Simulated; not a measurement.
## CuO (Tenorite): what the settings do to the optical spectrum

Aim: to see which settings the spectrum of CuO (Tenorite) depends on, and what each costs.

Calculated with an electronic-structure code; DFT, PBE, plane-wave PAW, default files, scalar-relativistic, independent-particle optical response without local fields.

## (1) The structure

The structure is monoclinic, space group C2/c (No. 15). Conventional cell: a = 4.684 Å, b = 3.423 Å, c = 5.129 Å, α = 90.00°, β = 99.54°, γ = 90.00°. Nearest to Cu lie 4 O at 1.95 to 1.96 Å. Nearest to O lie 4 Cu at 1.95 to 1.96 Å. Farther neighbours and most contacts between anions are not listed.

As a file:

```cif
data_structure
_symmetry_space_group_name_H-M 'C2/c'
_symmetry_Int_Tables_number 15
_cell_length_a 4.6837
_cell_length_b 3.4226
_cell_length_c 5.1288
_cell_angle_alpha 90.000
_cell_angle_beta 99.540
_cell_angle_gamma 90.000
_cell_volume 81.08
loop_
_atom_site_label
_atom_site_type_symbol
_atom_site_symmetry_multiplicity
_atom_site_Wyckoff_symbol
_atom_site_fract_x
_atom_site_fract_y
_atom_site_fract_z
_atom_site_occupancy
Cu1 Cu 4 c 0.25000 0.75000 0.50000 1
O1 O 4 e 0.50000 0.08160 0.75000 1
```

## (2) Spectrum

With the density converged, the vertical transitions are summed over the zone.

The input, input.yaml:

```yaml
crystal:
  lattice:
    - [2.34185, -1.7113, 0.0]
    - [2.34185, 1.7113, 0.0]
    - [-0.8500274268, 0.0, 5.0578693947]
  atoms:
    - { symbol: Cu, position: [0.5, 0.0, 0.5] }
    - { symbol: Cu, position: [0.0, 0.5, 0.0] }
    - { symbol: O, position: [0.4184, 0.5816, 0.75] }
    - { symbol: O, position: [0.5816, 0.4184, 0.25] }
kpoints:
  mp_grid: { grid: [11, 11, 6] }
scf:
  occupations: { method: fermi_dirac, width: 0.05 }
hamiltonian:
  xc: pbe
  pseudopotentials: { kind: paw }
output:
  optics:
    e_range: [0, 20]
    de: 0.05
    sigma: 0.1
    drude_damping: 0.05
    nscf_kmesh: { grid: [14, 14, 8] }
    bands: { spectra_wanted_up_to: 20 }
```

The run is started by

```console
$ dft run input.yaml --threads 4 --pin off --max-ram 8192MiB --backend cpu --events-out ev --progress --plain --runs-dir out
```

Numbers of over 12 decimals in the logs are rounded to 6 here.

Output:

```text
[...]
Crystal: 4 atoms, lattice volume = 40.540 Å³
Basis set: ecut = 420 eV, 787 PW (Γ)
Bands: 30, of which v1, the nominal top of the filled ones, is band 25 counted from 1 (24 counted from 0)
[...]
Space group: C2/c (ITA 15), of the structure as read, at distance tolerance 3.4e-5 Å
k-points: 204 of 726
[...]
SCF 1 converged in 10 iterations: F = -14382.360381 eV  dr2 = 2.76e-12
[...]
SCF converged after 10 iterations
Free energy (F): -14382.360381 eV
[...]
Fermi energy:    12.266292 eV
[...]
(head of the table of spectra)
# intraband_term = drude
# n_periodic_directions = 3
# eps1_interband_at_0(xx yy zz xy xz yz) = 175.957943 35.520183 112.831721 -0.000000 -102.541605 0.000000
# eps1_interband_at_0_completed(xx yy zz) = 176.100595 35.668058 112.977815
# k_sum = mesh_cells
# eps2_relative_error = 0.0044
# drude_weight_relative_error = 0.0095
# eps1_interband_at_0_relative_error = 0.0241
# f_sum_interband_n_eff(xx yy zz) = 16.967397 16.878472 16.804232
# f_sum_interband_n_eff_momentum_only(xx yy zz) = 13.092293 12.935736 12.825034
# fermi_ev = 12.262548
# fermi_mp_grid = 14 14 8
# fermi_mp_shift = 0 0 0
# occupation_method = fermi_dirac
# smearing_width_ev = 5e-2
# drude_damping_ev = 5e-2
# drude_plasma_energy_squared_ev2(xx yy zz xy xz yz) = 17.276415 4.433438 18.949730 -0.000000 -11.373696 0.000000
# drude_plasma_energy_ev(xx yy zz) = 4.156491 2.105573 4.353129
# f_sum_intraband_n_eff(xx yy zz) = 0.507951 0.130349 0.557149
# f_sum_n_eff(xx yy zz) = 17.475348 17.008821 17.361381 of n_electrons = 50.000000
```

Run time: 84 s. Hardware: 4 threads of Arm Neoverse V2, shared host; peak memory 3.4 GiB; 5.4 min of CPU time.

This run has no spin polarisation, although Cu can carry a moment.

This step gave:

```
main peak of the optical conductivity above 1 eV, first axis : 14.87 eV
Drude plasma energy, first axis                              : 4.156 eV
bands summed                                                 : 50
spectra valid up to                                          : 32.91 eV
program's estimate of the k-sum error in Im epsilon          : 0.44 %
electrons in the f-sum                                       : 17.48
```

Table of Im ε by photon energy; read off at these points:

| photon energy (eV) | E ∥ x | E ∥ y | E ∥ z |
| --- | --- | --- | --- |
| 0.50 | 68.7 | 17.1 | 34.8 |
| 1.00 | 9.92 | 7.27 | 7.02 |
| 1.50 | 3.51 | 3.26 | 6.97 |
| 1.85 | 7.74 | 8.30 | 18.8 |
| 1.90 | 8.13 | 8.24 | 19.2 |
| 2.00 | 8.26 | 7.51 | 17.6 |
| 2.50 | 4.31 | 4.80 | 8.46 |
| 3.00 | 2.02 | 3.97 | 5.60 |
| 3.50 | 0.807 | 0.679 | 1.72 |
| 4.00 | 1.09 | 1.17 | 1.33 |
| 4.40 | 1.90 | 3.89 | 4.76 |
| 4.50 | 2.16 | 4.30 | 4.60 |
| 5.00 | 4.39 | 4.89 | 3.39 |
| 5.50 | 4.29 | 4.90 | 2.90 |
| 5.90 | 5.23 | 5.44 | 3.18 |
| 6.00 | 5.00 | 5.26 | 2.97 |
| 6.50 | 5.43 | 6.78 | 3.76 |
| 7.00 | 3.93 | 3.39 | 3.86 |
| 7.50 | 3.07 | 3.05 | 2.71 |
| 8.00 | 2.51 | 2.52 | 2.47 |
| 8.50 | 2.52 | 2.07 | 1.53 |
| 9.00 | 1.83 | 1.43 | 0.887 |
| 9.50 | 1.76 | 1.99 | 1.37 |
| 10.00 | 1.45 | 2.49 | 1.86 |
| 10.50 | 1.80 | 2.81 | 2.63 |
| 11.00 | 2.43 | 3.37 | 3.85 |
| 11.50 | 2.46 | 3.01 | 3.44 |
| 12.00 | 2.49 | 2.64 | 3.03 |
| 12.50 | 2.03 | 1.83 | 1.97 |
| 13.00 | 2.41 | 2.12 | 1.66 |
| 13.50 | 2.23 | 1.73 | 1.68 |
| 14.00 | 2.50 | 1.84 | 1.56 |
| 14.50 | 2.40 | 1.86 | 1.74 |
| 14.85 | 2.66 | 2.01 | 1.77 |
| 15.00 | 2.49 | 2.14 | 1.81 |
| 15.50 | 1.96 | 1.96 | 1.72 |
| 16.00 | 1.92 | 1.75 | 1.55 |
| 16.50 | 1.70 | 1.57 | 1.53 |
| 17.00 | 1.48 | 1.54 | 1.61 |
| 17.50 | 1.32 | 1.45 | 1.52 |
| 18.00 | 1.33 | 1.25 | 1.60 |
| 18.50 | 1.34 | 1.35 | 1.55 |
| 19.00 | 1.38 | 1.43 | 1.59 |
| 19.50 | 1.40 | 1.09 | 1.63 |
| 20.00 | 1.13 | 0.932 | 1.36 |

## (3) Functional r2SCAN

Against step 2, at the same geometry, the functional and the cutoff change.

One rung up from the GGA: a meta-GGA.

This step: DFT, r2SCAN, plane-wave PAW, default files, scalar-relativistic, independent-particle optical response without local fields.

Edit input.yaml of step 2 so:

```diff
@@ -15,3 +15,3 @@
 hamiltonian:
-  xc: pbe
+  xc: r2scan
   pseudopotentials: { kind: paw }
```

Total energies of two functionals don't compare. The cutoff isn't typed and follows the default for these files.

Output:

```text
[...]
Crystal: 4 atoms, lattice volume = 40.540 Å³
Basis set: ecut = 500 eV, 1031 PW (Γ), exchange–correlation on 96×96×160 points (64 copies of the dense FFT grid, shifted against one another)
Bands: 30, of which v1, the nominal top of the filled ones, is band 25 counted from 1 (24 counted from 0)
[...]
k-points: 204 of 726
[...]
SCF 1 converged in 12 iterations: F = -14397.179904 eV  dr2 = 8.89e-12
[...]
SCF converged after 12 iterations
Free energy (F): -14397.179904 eV
[...]
Fermi energy:    12.072062 eV
[...]
(head of the table of spectra)
# intraband_term = drude
# n_periodic_directions = 3
[...]
# eps1_interband_at_0_completed(xx yy zz) = 178.261524 32.681291 113.929832
# k_sum = mesh_cells
# eps2_relative_error = 0.0012
# drude_weight_relative_error = 0.0033
# eps1_interband_at_0_relative_error = 0.0138
# f_sum_interband_n_eff(xx yy zz) = 17.846645 17.777497 17.663918
# f_sum_interband_n_eff_momentum_only(xx yy zz) = 12.667390 12.552995 12.414000
# fermi_ev = 12.067797
# fermi_mp_grid = 14 14 8
# fermi_mp_shift = 0 0 0
# occupation_method = fermi_dirac
# smearing_width_ev = 5e-2
# drude_damping_ev = 5e-2
[...]
# drude_plasma_energy_ev(xx yy zz) = 4.236638 2.061610 4.417540
# f_sum_intraband_n_eff(xx yy zz) = 0.527729 0.124963 0.573759
# f_sum_n_eff(xx yy zz) = 18.374374 17.902460 18.237677 of n_electrons = 50.000000
```

Elapsed: 3.1 min, on 4 threads; peak memory 3.9 GiB; 12 min of CPU time.

Read-outs, printed or worked out from the files:

- main peak of the optical conductivity above 1 eV, first axis: 15.71 eV
- Drude plasma energy, first axis: 4.237 eV
- bands summed: 51
- spectra valid up to: 34.77 eV
- program's estimate of the k-sum error in Im epsilon: 0.12 %
- electrons in the f-sum: 18.37

The Im ε, E ∥ x has structure finer than the step of the table below, so its rows give means over 0.5 eV, whole bins alone (the curve runs from 0.3 to 20 eV). Peaks (eV: height): base run 1.95: 8.29, 6.55: 5.50, 14.85: 2.66; functional r2SCAN 2.15: 7.12, 6.15: 4.82, 7.15: 4.90, 15.70: 2.49.

The runs together, line E ∥ x. Table of Im ε, E ∥ x by photon energy; means over each step:

| photon energy (eV) | base run | functional r2SCAN |
| --- | --- | --- |
| 1.0 | 10.8 | 11.0 |
| 1.5 | 3.94 | 1.86 |
| 2.0 | 7.67 | 5.99 |
| 2.5 | 4.66 | 4.99 |
| 3.0 | 2.23 | 2.95 |
| 3.5 | 0.829 | 0.919 |
| 4.0 | 1.16 | 0.766 |
| 4.5 | 2.28 | 1.38 |
| 5.0 | 4.30 | 2.39 |
| 5.5 | 4.45 | 3.60 |
| 6.0 | 4.86 | 4.38 |
| 6.5 | 5.26 | 3.64 |
| 7.0 | 4.08 | 4.36 |
| 7.5 | 3.09 | 3.87 |
| 8.0 | 2.58 | 2.95 |
| 8.5 | 2.49 | 2.35 |
| 9.0 | 1.90 | 2.38 |
| 9.5 | 1.77 | 1.95 |
| 10.0 | 1.50 | 1.71 |
| 10.5 | 1.84 | 1.32 |
| 11.0 | 2.34 | 1.55 |
| 11.5 | 2.46 | 1.94 |
| 12.0 | 2.44 | 2.30 |
| 12.5 | 2.12 | 2.37 |
| 13.0 | 2.39 | 2.09 |
| 13.5 | 2.28 | 2.13 |
| 14.0 | 2.52 | 2.14 |
| 14.5 | 2.47 | 2.21 |
| 15.0 | 2.44 | 2.42 |
| 15.5 | 1.98 | 2.37 |
| 16.0 | 1.89 | 2.14 |
| 16.5 | 1.69 | 1.90 |
| 17.0 | 1.48 | 1.74 |
| 17.5 | 1.33 | 1.57 |
| 18.0 | 1.34 | 1.34 |
| 18.5 | 1.35 | 1.28 |
| 19.0 | 1.38 | 1.28 |
| 19.5 | 1.36 | 1.29 |

The conductivity's main peak above 1 eV goes from 14.9 to 15.7 eV and the Drude plasma energy along the first axis goes from 4.16 to 4.24 eV, at 2.2 times the base run's time.

## (4) Functional LDA

The cell stays as it is, so only the potential changes with the functional.

This step: DFT, LDA, plane-wave PAW, default files, scalar-relativistic, independent-particle optical response without local fields.

Edit input.yaml of step 3 so:

```diff
@@ -15,3 +15,3 @@
 hamiltonian:
-  xc: r2scan
+  xc: lda
   pseudopotentials: { kind: paw }
```

Output:

```text
[...]
Crystal: 4 atoms, lattice volume = 40.540 Å³
Basis set: ecut = 420 eV, 787 PW (Γ)
Bands: 30, of which v1, the nominal top of the filled ones, is band 25 counted from 1 (24 counted from 0)
[...]
k-points: 204 of 726
[...]
SCF 1 converged in 11 iterations: F = -14219.140704 eV  dr2 = 8.38e-12
[...]
SCF converged after 11 iterations
Free energy (F): -14219.140704 eV
[...]
Fermi energy:    11.790377 eV
[...]
(head of the table of spectra)
# intraband_term = drude
# n_periodic_directions = 3
[...]
# eps1_interband_at_0_completed(xx yy zz) = 175.360165 36.312788 111.717318
# k_sum = mesh_cells
# eps2_relative_error = 0.0043
# drude_weight_relative_error = 0.0097
# eps1_interband_at_0_relative_error = 0.0231
# f_sum_interband_n_eff(xx yy zz) = 16.992683 16.903364 16.841681
# f_sum_interband_n_eff_momentum_only(xx yy zz) = 13.177406 13.029144 12.911301
# fermi_ev = 11.786725
# fermi_mp_grid = 14 14 8
# fermi_mp_shift = 0 0 0
# occupation_method = fermi_dirac
# smearing_width_ev = 5e-2
# drude_damping_ev = 5e-2
[...]
# drude_plasma_energy_ev(xx yy zz) = 4.159835 2.132798 4.357959
# f_sum_intraband_n_eff(xx yy zz) = 0.508769 0.133742 0.558386
# f_sum_n_eff(xx yy zz) = 17.501451 17.037106 17.400066 of n_electrons = 50.000000
```

It took 84 s on 4 threads; peak memory 3.4 GiB.

Numbers from this step:

| Item | Value |
| --- | --- |
| main peak of the optical conductivity above 1 eV, first axis | 14.75 eV |
| Drude plasma energy, first axis | 4.160 eV |
| bands summed | 50 |
| spectra valid up to | 32.76 eV |
| program's estimate of the k-sum error in Im epsilon | 0.43 % |
| electrons in the f-sum | 17.50 |

The runs together, line E ∥ x. Table of Im ε, E ∥ x by photon energy; read off at these points:

| photon energy (eV) | base run | functional LDA |
| --- | --- | --- |
| 0.50 | 68.7 | 69.0 |
| 1.00 | 9.92 | 10.2 |
| 1.50 | 3.51 | 4.16 |
| 2.00 | 8.26 | 8.62 |
| 2.50 | 4.31 | 4.28 |
| 3.00 | 2.02 | 2.00 |
| 3.50 | 0.807 | 0.818 |
| 4.00 | 1.09 | 1.11 |
| 4.50 | 2.16 | 2.41 |
| 5.00 | 4.39 | 4.78 |
| 5.50 | 4.29 | 4.31 |
| 5.90 | 5.23 | 5.28 |
| 6.00 | 5.00 | 5.13 |
| 6.50 | 5.43 | 5.70 |
| 7.00 | 3.93 | 3.90 |
| 7.50 | 3.07 | 2.96 |
| 8.00 | 2.51 | 2.58 |
| 8.50 | 2.52 | 2.54 |
| 9.00 | 1.83 | 1.86 |
| 9.50 | 1.76 | 1.57 |
| 10.00 | 1.45 | 1.59 |
| 10.50 | 1.80 | 1.95 |
| 11.00 | 2.43 | 2.66 |
| 11.50 | 2.46 | 2.57 |
| 12.00 | 2.49 | 2.49 |
| 12.50 | 2.03 | 2.15 |
| 13.00 | 2.41 | 2.49 |
| 13.50 | 2.23 | 2.39 |
| 14.00 | 2.50 | 2.64 |
| 14.50 | 2.40 | 2.43 |
| 14.85 | 2.66 | 2.60 |
| 15.00 | 2.49 | 2.31 |
| 15.50 | 1.96 | 1.99 |
| 16.00 | 1.92 | 1.82 |
| 16.50 | 1.70 | 1.68 |
| 17.00 | 1.48 | 1.40 |
| 17.50 | 1.32 | 1.35 |
| 18.00 | 1.33 | 1.36 |
| 18.50 | 1.34 | 1.42 |
| 19.00 | 1.38 | 1.35 |
| 19.50 | 1.40 | 1.29 |
| 20.00 | 1.13 | 1.08 |

The conductivity's main peak above 1 eV goes from 14.9 to 14.8 eV and the Drude plasma energy along the first axis stays at 4.16 eV, at about the same cost.

## (5) Functional PBEsol

The geometry of step 2 again, with the functional changed.

This step: DFT, PBEsol, plane-wave PAW, default files, scalar-relativistic, independent-particle optical response without local fields.

Edit input.yaml of step 4 so:

```diff
@@ -15,3 +15,3 @@
 hamiltonian:
-  xc: lda
+  xc: pbesol
   pseudopotentials: { kind: paw }
```

Output:

```text
[...]
Crystal: 4 atoms, lattice volume = 40.540 Å³
Basis set: ecut = 420 eV, 787 PW (Γ)
Bands: 30, of which v1, the nominal top of the filled ones, is band 25 counted from 1 (24 counted from 0)
[...]
k-points: 204 of 726
[...]
SCF 1 converged in 11 iterations: F = -14296.413092 eV  dr2 = 7.49e-12
[...]
SCF converged after 11 iterations
Free energy (F): -14296.413092 eV
[...]
Fermi energy:    12.091824 eV
[...]
(head of the table of spectra)
# intraband_term = drude
# n_periodic_directions = 3
[...]
# eps1_interband_at_0_completed(xx yy zz) = 174.170902 36.185910 111.443240
# k_sum = mesh_cells
# eps2_relative_error = 0.0043
# drude_weight_relative_error = 0.0094
# eps1_interband_at_0_relative_error = 0.0230
# f_sum_interband_n_eff(xx yy zz) = 17.317360 17.227948 17.159205
# f_sum_interband_n_eff_momentum_only(xx yy zz) = 13.335804 13.221996 13.073949
# fermi_ev = 12.088193
# fermi_mp_grid = 14 14 8
# fermi_mp_shift = 0 0 0
# occupation_method = fermi_dirac
# smearing_width_ev = 5e-2
# drude_damping_ev = 5e-2
[...]
# drude_plasma_energy_ev(xx yy zz) = 4.171686 2.136669 4.365119
# f_sum_intraband_n_eff(xx yy zz) = 0.511672 0.134228 0.560222
# f_sum_n_eff(xx yy zz) = 17.829031 17.362176 17.719427 of n_electrons = 50.000000
```

The job ended after 87 s (4 threads; peak memory 3.4 GiB).

This step gave:

- main peak of the optical conductivity above 1 eV, first axis: 14.81 eV
- Drude plasma energy, first axis: 4.172 eV
- bands summed: 51
- spectra valid up to: 33.54 eV
- electrons in the f-sum: 17.83

The Im ε, E ∥ x has structure finer than the step of the table below, so its rows give means over 1 eV, whole bins alone (the curve runs from 0.3 to 20 eV). Peaks (eV: height): base run 1.9: 8.29, 6.5: 5.50, 14.8: 2.66; functional PBEsol 1.9: 8.47, 5.2: 5.27, 6.5: 5.77, 14.8: 2.74.

The runs together, line E ∥ x. Im ε, E ∥ x against photon energy; means over each step:

| photon energy (eV) | base run | functional PBEsol |
| --- | --- | --- |
| 1 | 16.0 | 16.5 |
| 2 | 6.57 | 6.80 |
| 3 | 2.31 | 2.31 |
| 4 | 1.24 | 1.32 |
| 5 | 3.93 | 4.21 |
| 6 | 4.83 | 5.14 |
| 7 | 4.23 | 4.05 |
| 8 | 2.63 | 2.63 |
| 9 | 2.05 | 2.01 |
| 10 | 1.58 | 1.64 |
| 11 | 2.25 | 2.33 |
| 12 | 2.38 | 2.40 |
| 13 | 2.29 | 2.36 |
| 14 | 2.46 | 2.51 |
| 15 | 2.33 | 2.33 |
| 16 | 1.87 | 1.88 |
| 17 | 1.48 | 1.49 |
| 18 | 1.34 | 1.35 |
| 19 | 1.38 | 1.39 |

The conductivity's main peak above 1 eV goes from 14.9 to 14.8 eV and the Drude plasma energy along the first axis goes from 4.16 to 4.17 eV, at about the same cost.

## (6) Norm-conserving files

Against step 2, at the same geometry, the potentials and the cutoff change.

Another family of potentials for the same physics.

This step: DFT, PBE, plane waves, norm-conserving files, scalar-relativistic, independent-particle optical response without local fields.

Edit input.yaml of step 5 so:

```diff
@@ -15,4 +15,4 @@
 hamiltonian:
-  xc: pbesol
-  pseudopotentials: { kind: paw }
+  xc: pbe
+  pseudopotentials: { kind: nc }
 output:
```

Output:

```text
[...]
Crystal: 4 atoms, lattice volume = 40.540 Å³
Basis set: ecut = 1251.723767 eV, 4087 PW (Γ)
Bands: 30, of which v1, the nominal top of the filled ones, is band 25 counted from 1 (24 counted from 0)
[...]
k-points: 204 of 726
[...]
SCF 1 converged in 8 iterations: F = -11252.887227 eV  dr2 = 5.22e-8
[...]
SCF converged after 8 iterations
Free energy (F): -11252.887227 eV
[...]
Fermi energy:    12.553875 eV
[...]
(head of the table of spectra)
# intraband_term = drude
# n_periodic_directions = 3
[...]
# eps1_interband_at_0_completed(xx yy zz) = 176.808357 36.484577 113.494603
# k_sum = mesh_cells
# eps2_relative_error = 0.0044
# drude_weight_relative_error = 0.0114
# eps1_interband_at_0_relative_error = 0.0244
# f_sum_interband_n_eff(xx yy zz) = 17.068576 16.988391 16.892157
# f_sum_interband_n_eff_momentum_only(xx yy zz) = 24.153793 24.210274 23.795919
# fermi_ev = 12.550593
# fermi_mp_grid = 14 14 8
# fermi_mp_shift = 0 0 0
# occupation_method = fermi_dirac
# smearing_width_ev = 5e-2
# drude_damping_ev = 5e-2
[...]
# drude_plasma_energy_ev(xx yy zz) = 4.129454 2.117197 4.330400
# f_sum_intraband_n_eff(xx yy zz) = 0.501364 0.131793 0.551346
# f_sum_n_eff(xx yy zz) = 17.569940 17.120183 17.443503 of n_electrons = 50.000000
```

Run time: 4.7 min. Hardware: 4 threads; peak memory 6 GiB.

Numbers from this step:

* main peak of the optical conductivity above 1 eV, first axis: 14.88 eV
* Drude plasma energy, first axis: 4.129 eV
* spectra valid up to: 33.78 eV
* program's estimate of the k-sum error in Im epsilon: 0.44 %
* electrons in the f-sum: 17.57

The runs together, line E ∥ x. The Im ε, E ∥ x by photon energy; read off at these points:

| photon energy (eV) | base run | norm-conserving files |
| --- | --- | --- |
| 0.50 | 68.7 | 68.8 |
| 1.00 | 9.92 | 9.66 |
| 1.50 | 3.51 | 5.04 |
| 1.90 | 8.13 | 8.47 |
| 2.00 | 8.26 | 8.23 |
| 2.50 | 4.31 | 4.14 |
| 3.00 | 2.02 | 1.57 |
| 3.50 | 0.807 | 0.802 |
| 4.00 | 1.09 | 1.15 |
| 4.50 | 2.16 | 2.25 |
| 5.00 | 4.39 | 4.42 |
| 5.50 | 4.29 | 4.34 |
| 5.90 | 5.23 | 5.31 |
| 6.00 | 5.00 | 5.01 |
| 6.50 | 5.43 | 5.49 |
| 7.00 | 3.93 | 3.93 |
| 7.50 | 3.07 | 3.01 |
| 8.00 | 2.51 | 2.51 |
| 8.50 | 2.52 | 2.50 |
| 9.00 | 1.83 | 1.76 |
| 9.50 | 1.76 | 1.83 |
| 10.00 | 1.45 | 1.46 |
| 10.50 | 1.80 | 1.80 |
| 11.00 | 2.43 | 2.42 |
| 11.50 | 2.46 | 2.43 |
| 12.00 | 2.49 | 2.49 |
| 12.50 | 2.03 | 2.04 |
| 13.00 | 2.41 | 2.41 |
| 13.50 | 2.23 | 2.23 |
| 14.00 | 2.50 | 2.51 |
| 14.50 | 2.40 | 2.41 |
| 14.85 | 2.66 | 2.66 |
| 15.00 | 2.49 | 2.51 |
| 15.50 | 1.96 | 1.97 |
| 16.00 | 1.92 | 1.94 |
| 16.50 | 1.70 | 1.70 |
| 17.00 | 1.48 | 1.52 |
| 17.50 | 1.32 | 1.35 |
| 18.00 | 1.33 | 1.33 |
| 18.50 | 1.34 | 1.35 |
| 19.00 | 1.38 | 1.40 |
| 19.50 | 1.40 | 1.41 |
| 20.00 | 1.13 | 1.14 |

The conductivity's main peak above 1 eV stays at 14.9 eV and the Drude plasma energy along the first axis goes from 4.16 to 4.13 eV, at 3.3 times the base run's time.

## (7) Runs side by side

Times are for 4 threads of Arm Neoverse V2, shared host. Results by setting:

| no. | run | Drude plasma energy, first axis (eV) | main peak of the optical conductivity above 1 eV, first axis (eV) | time | memory (GiB) |
| --- | --- | --- | --- | --- | --- |
| 1 | spectrum | 4.156 | 14.87 | 84 s | 3.4 |
| 2 | functional r2SCAN | 4.237 | 15.71 | 3.1 min | 3.9 |
| 3 | functional LDA | 4.160 | 14.75 | 84 s | 3.4 |
| 4 | functional PBEsol | 4.172 | 14.81 | 87 s | 3.4 |
| 5 | norm-conserving files | 4.129 | 14.88 | 4.7 min | 6.0 |

## (8) Summary of results

```yaml
main_peak_of_the_optical_conductivity_above_1_ev_first_axis: 14.9 eV
drude_plasma_energy_first_axis: 4.16 eV
```

In words: The Drude plasma energy along the first axis moves most in “functional r2SCAN” (+2 %). It changes by under 1 % in “norm-conserving files”, “functional PBEsol” and “functional LDA”. Along x the bare Drude plasma energy is 4.2 eV; Re ε first rises through zero at 3.29 eV. Across the runs of step 7 the Drude plasma energy, first axis runs from 4.13 eV (norm-conserving files) to 4.24 eV (functional r2SCAN), while the wall time spans a factor of 3.4. In the base run ε includes the program's bounded estimate of what the bands above those summed add. The carriers' damping of 0.05 eV is typed, not computed; at 0.8 eV the carriers give 9 % of Im ε along the first axis; the rest comes from the sum over bands, which at low energy also holds close bands and the noise of the mesh. The run has no spin polarisation; magnetic order or correlation, untested here, could change the spectrum. The Fermi-Dirac width of 0.05 eV acts as an electron temperature of 580 K in the carriers' term.

[Logs are printed without paths, hosts, clocks, repeated set-up lines and the standing remarks that a program may print on its own settings, such as how far it seeks lower states.]

[Hosts, paths, dates, database ids (printed as entryN), source tags and the programs' standing remarks are cut or masked in the printed files.]
